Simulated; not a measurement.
**Angle-resolved view of monolayer H-MoSe2**

Aim: the bands that angle-resolved photoemission would see on monolayer H-MoSe2, and the vacuum level.

What experiments report for this system:
- Band energy, valence band maximum at K minus that at Gamma: 0.44 eV (micro-ARPES; exfoliated monolayer, graphene cap, graphite support; 110 K; Monolayer on graphite with graphene cap; analyzer energy resolution about 50 meV). “Determination of band offsets, hybridization, and exciton binding in 2D semiconductor heterostructures”, 2017, pmc:5298850.
- Spin–orbit splitting, valence band splitting at K: 180 meV (ARPES (earlier work); monolayer MoSe2; rounded literature value quoted for comparison). Quoted in “Electronic Structure, Surface Doping, and Optical Response in Epitaxial WSe2 Thin Films”, 2016, arxiv:1603.06308.
- Band energy, STS feature V4 (band 3 near Gamma), depth below VBM: 1.42 eV (STS dI/dV peak; MBE ~0.8 ML film on epitaxial bilayer graphene; 5 K; STS peak assigned to band 3 by comparison with ARPES, whose printed band 3 value (1.08 eV) does not match). “Observation of giant bandgap renormalization and excitonic effects in a monolayer transition metal dichalcogenide semiconductor”, 2014, arxiv:1404.2331.

Method: DFT, PBE, plane-wave PAW, default files, scalar-relativistic, in the first sound run; inputs show where later runs differ.

Report form: the programs' logs are mostly left out.

The database entry behind the starting cell has ideal inner coordinates that were not refined, so it need not match the best structure at ambient conditions.

## (1) Starting point

Symmetry: P6_3/mmc, No. 194, hexagonal system. Conventional cell: a = 3.288 Å, b = 3.288 Å, c = 12.900 Å, α = 90.00°, β = 90.00°, γ = 120.00°. Nearest to Mo lie 6 Se at 2.49 Å. Se has 3 Mo at 2.49 Å nearest. Farther neighbours and most contacts between anions are not listed.

## (2) The crystal that the slab is cut from

The crystal itself, as given and without relaxation, is the reference for what the surface changes.

Input file input.yaml:

```yaml
crystal:
  lattice:
    - [3.288, 0.0, 0.0]
    - [-1.644, 2.8474915276, 0.0]
    - [0.0, 0.0, 12.9]
  atoms:
    - { symbol: Mo, position: [0.6666666667, 0.3333333333, 0.75] }
    - { symbol: Mo, position: [0.3333333333, 0.6666666667, 0.25] }
    - { symbol: Se, position: [0.6666666667, 0.3333333333, 0.375] }
    - { symbol: Se, position: [0.3333333333, 0.6666666667, 0.875] }
    - { symbol: Se, position: [0.6666666667, 0.3333333333, 0.125] }
    - { symbol: Se, position: [0.3333333333, 0.6666666667, 0.625] }
kpoints:
  mp_grid: { grid: [12, 12, 2] }
scf:
  occupations: { method: fermi_dirac, width: 0.02 }
  n_extra_bands: 12
hamiltonian:
  xc: pbe
  pseudopotentials: { kind: paw }
output:
  forces: true
  stress: true
  efg: { contact_densities: true }
  dos:
    projected: true
    de: 0.05
    e_range: [-30, 12]
    nscf_kmesh: { grid: [12, 12, 4] }
```

On the command line:

```console
$ dft run input.yaml --threads 2 --pin off --max-ram 4096MiB --backend cpu --events-out ev --progress --plain --runs-dir out
```

It took 14 s on 2 threads of Arm Neoverse V2, shared host; peak memory 0.56 GiB.

Numbers from this step:

```yaml
free_energy: -31792.2195 eV
fermi_energy: 13.01 eV
symmetry_operations: 24
pressure: 8.035 GPa
gap_on_the_k_mesh: 0.8881 eV
zero_of_energy: valence-band maximum
share_of_occupied_states_in_no_projected_shell: 0.0092 of the occupied states in the window
```

Maxima picked by a test of local sharpness, so broad peaks and shoulders can be missing; peaks within 0.45 eV of a curve's cut are left out. Valence peaks, by row:

| photon energy (eV) | binding energy (eV) | height (% of the maximum within 13 eV) | main shell | its share (%) |
| --- | --- | --- | --- | --- |
| 60 | 13.03 | 50.24 | Se 4s | 73.27 |
| 60 | 5.685 | 48.19 | Mo 4d | 69.62 |
| 60 | 5.485 | 49.72 | Mo 4d | 68.56 |
| 60 | 4.285 | 53.29 | Mo 4d | 66.54 |
| 60 | 3.485 | 73.34 | Mo 4d | 76.21 |
| 60 | 2.835 | 45.86 | Mo 4d | 80.39 |
| 60 | 2.335 | 80.96 | Mo 4d | 74.3 |
| 60 | 1.735 | 41.12 | Mo 4d | 62.91 |
| 60 | 1.235 | 100 | Mo 4d | 88.53 |
| 1487 | 13.08 | 93.1 | Se 4s | 89.01 |
| 1487 | 5.685 | 64.31 | Se 4p | 61.2 |
| 1487 | 5.485 | 67.56 | Se 4p | 62.22 |
| 1487 | 4.285 | 73.41 | Se 4p | 57.6 |
| 1487 | 3.485 | 87.65 | Se 4p | 54.36 |
| 1487 | 2.335 | 100 | Se 4p | 55.99 |
| 1487 | 1.235 | 92.11 | Mo 4d | 64.39 |
| 5415 | 13.08 | 103.2 | Se 4s | 96.82 |
| 5415 | 5.685 | 30.43 | Se 4p | 73.97 |
| 5415 | 5.485 | 32.27 | Se 4p | 74.49 |
| 5415 | 4.285 | 38.27 | Se 4p | 63.19 |
| 5415 | 3.485 | 38.45 | Se 4p | 70.86 |
| 5415 | 2.335 | 45.21 | Se 4p | 70.81 |
| 5415 | 1.235 | 33.05 | Se 4p | 52.88 |
| 5950 | 13.08 | 103.2 | Se 4s | 97.1 |
| 5950 | 5.735 | 28.38 | Se 4p | 74.33 |
| 5950 | 5.485 | 30.11 | Se 4p | 74.76 |
| 5950 | 4.285 | 36.09 | Se 4p | 62.75 |
| 5950 | 3.485 | 35.67 | Se 4p | 71.54 |
| 5950 | 2.335 | 42.05 | Se 4p | 71.31 |
| 5950 | 1.235 | 30.26 | Se 4p | 54.09 |

The spectra weight each projected shell by its atomic cross section (Dirac–Hartree–Slater) and angular factor, for linear light with the analyser at 54.7° from the polarisation. Broadening, on top of any smearing of the DOS itself: a Gaussian of 0.1 eV and a Lorentzian of 0.05 eV plus 0.03 times the binding energy (full widths), Fermi edge at 77 K. Curves are cut 10 eV under the photon energy, above any shell that the free atom's threshold puts out of reach, or at the lower edge of the window: 16.6 eV at 60 eV, 16.6 eV at 1486.7 eV, 16.6 eV at 5414.7 eV and 16.6 eV at 5950 eV. Dipole terms alone, which is rough above 3 keV; no background, satellites or final-state effects.

Share of each shell in the spectrum's area (%), by photon energy:

| shell | 60 eV | 1486.7 eV | 5414.7 eV | 5950 eV |
| --- | --- | --- | --- | --- |
| Mo 5s | 0.6 | 0.8 | 1.6 | 1.7 |
| Mo 4d | 63.9 | 31.4 | 10.7 | 9.6 |
| Se 4s | 16.6 | 27.2 | 51.3 | 53.3 |
| Se 4p | 18.9 | 40.5 | 36.2 | 35.2 |

## (3) Relaxation

System of this step: MoSe2. The cell holds 3 atoms: 2 Se and 1 Mo. Its edges and angles: a = 3.288 Å, b = 3.288 Å, c = 18.225 Å, α = 90.0°, β = 90.0°, γ = 120.0°. It derives from MoSe2. How the cell was made: sheets cut from a layered crystal; 1 sheet. Regions: L1, 1 atom (1 Se); L2, 1 atom (1 Mo); L3, 1 atom (1 Se). Vacuum lies along c.

The cut or typed positions aren't at rest, and spectra shift with geometry, so the relaxation comes first. A dispersion term is on.

Input file input.yaml:

```yaml
crystal:
  lattice:
    - [3.288, 0.0, 0.0]
    - [-1.644, 2.847491528, 0.0]
    - [0.0, 0.0, 18.225]
  atoms:
    - { symbol: Se, position: [0.666666667, 0.333333333, 0.588477366] }
    - { symbol: Mo, position: [0.333333333, 0.666666667, 0.5] }
    - { symbol: Se, position: [0.666666667, 0.333333333, 0.411522634] }
kpoints:
  mp_grid: { grid: [6, 6, 1] }
scf:
  occupations: { method: fermi_dirac, width: 0.02 }
  n_extra_bands: 8
hamiltonian:
  xc: pbe
  pseudopotentials: { kind: paw }
  dispersion: d3bj
output:
  forces: true
  write_potential: true
  volumetric_format: []
relax:
  f_tol: 0.03
  max_steps: 45
```

The job ended after 4.6 s (2 threads; peak memory 0.39 GiB; 8.7 s of CPU time).

Relaxation path:

| step | energy less that of the first step (eV) | largest force component (eV/Å) |
| --- | --- | --- |
| 1 | 0.0000 | 1.0853 |
| 2 | -0.0086 | 0.9056 |
| 3 | -0.0637 | 0.0775 |
| 4 | -0.0641 | 0.0009 |

Forces are held to the 12 operations that the run works with; a distortion that breaks them can't arise in this run.

The atoms that moved most (Å):

| atom | dx | dy | dz | length |
| --- | --- | --- | --- | --- |
| Se1 | 0.000 | 0.000 | 0.061 | 0.061 |
| Se3 | 0.000 | 0.000 | -0.061 | 0.061 |

Final coordinates:

```xyz
3
Lattice="3.2880 0.0000 0.0000 -1.6440 2.8475 0.0000 0.0000 0.0000 18.2250" Properties=species:S:1:pos:R:3
Se    1.6440    0.9492   10.7857
Mo    0.0000    1.8983    9.1125
Se    1.6440    0.9492    7.4393
```

A gap read on the k-mesh alone can miss the band edges.

Numbers from this step:

- free energy: -15897.2582 eV
- Fermi energy: 1.637 eV
- symmetry operations: 12
- gap on the k-mesh: 1.536 eV
- ionisation potential, upper face: 5.283 eV
- upper vacuum level less the lowest empty level (Kohn–Sham affinity): 3.748 eV
- ionisation potential, lower face: 5.283 eV

The relaxation ends 21 meV an atom lower, with a largest force component of 9.1e-4 eV/Å.

(Continued in part 2 of 3.)

[Logs are printed without paths, hosts, clocks, repeated set-up lines and the standing remarks that a program may print on its own settings, such as how far it seeks lower states.]

[Hosts, paths, dates, database ids (printed as entryN), source tags and the programs' standing remarks are cut or masked in the printed files.]

[Maps of the electrostatic potential energy from the program leave out the sawtooth potential of an applied field or a dipole correction, so their vacuum need not be flat; work functions include it.]
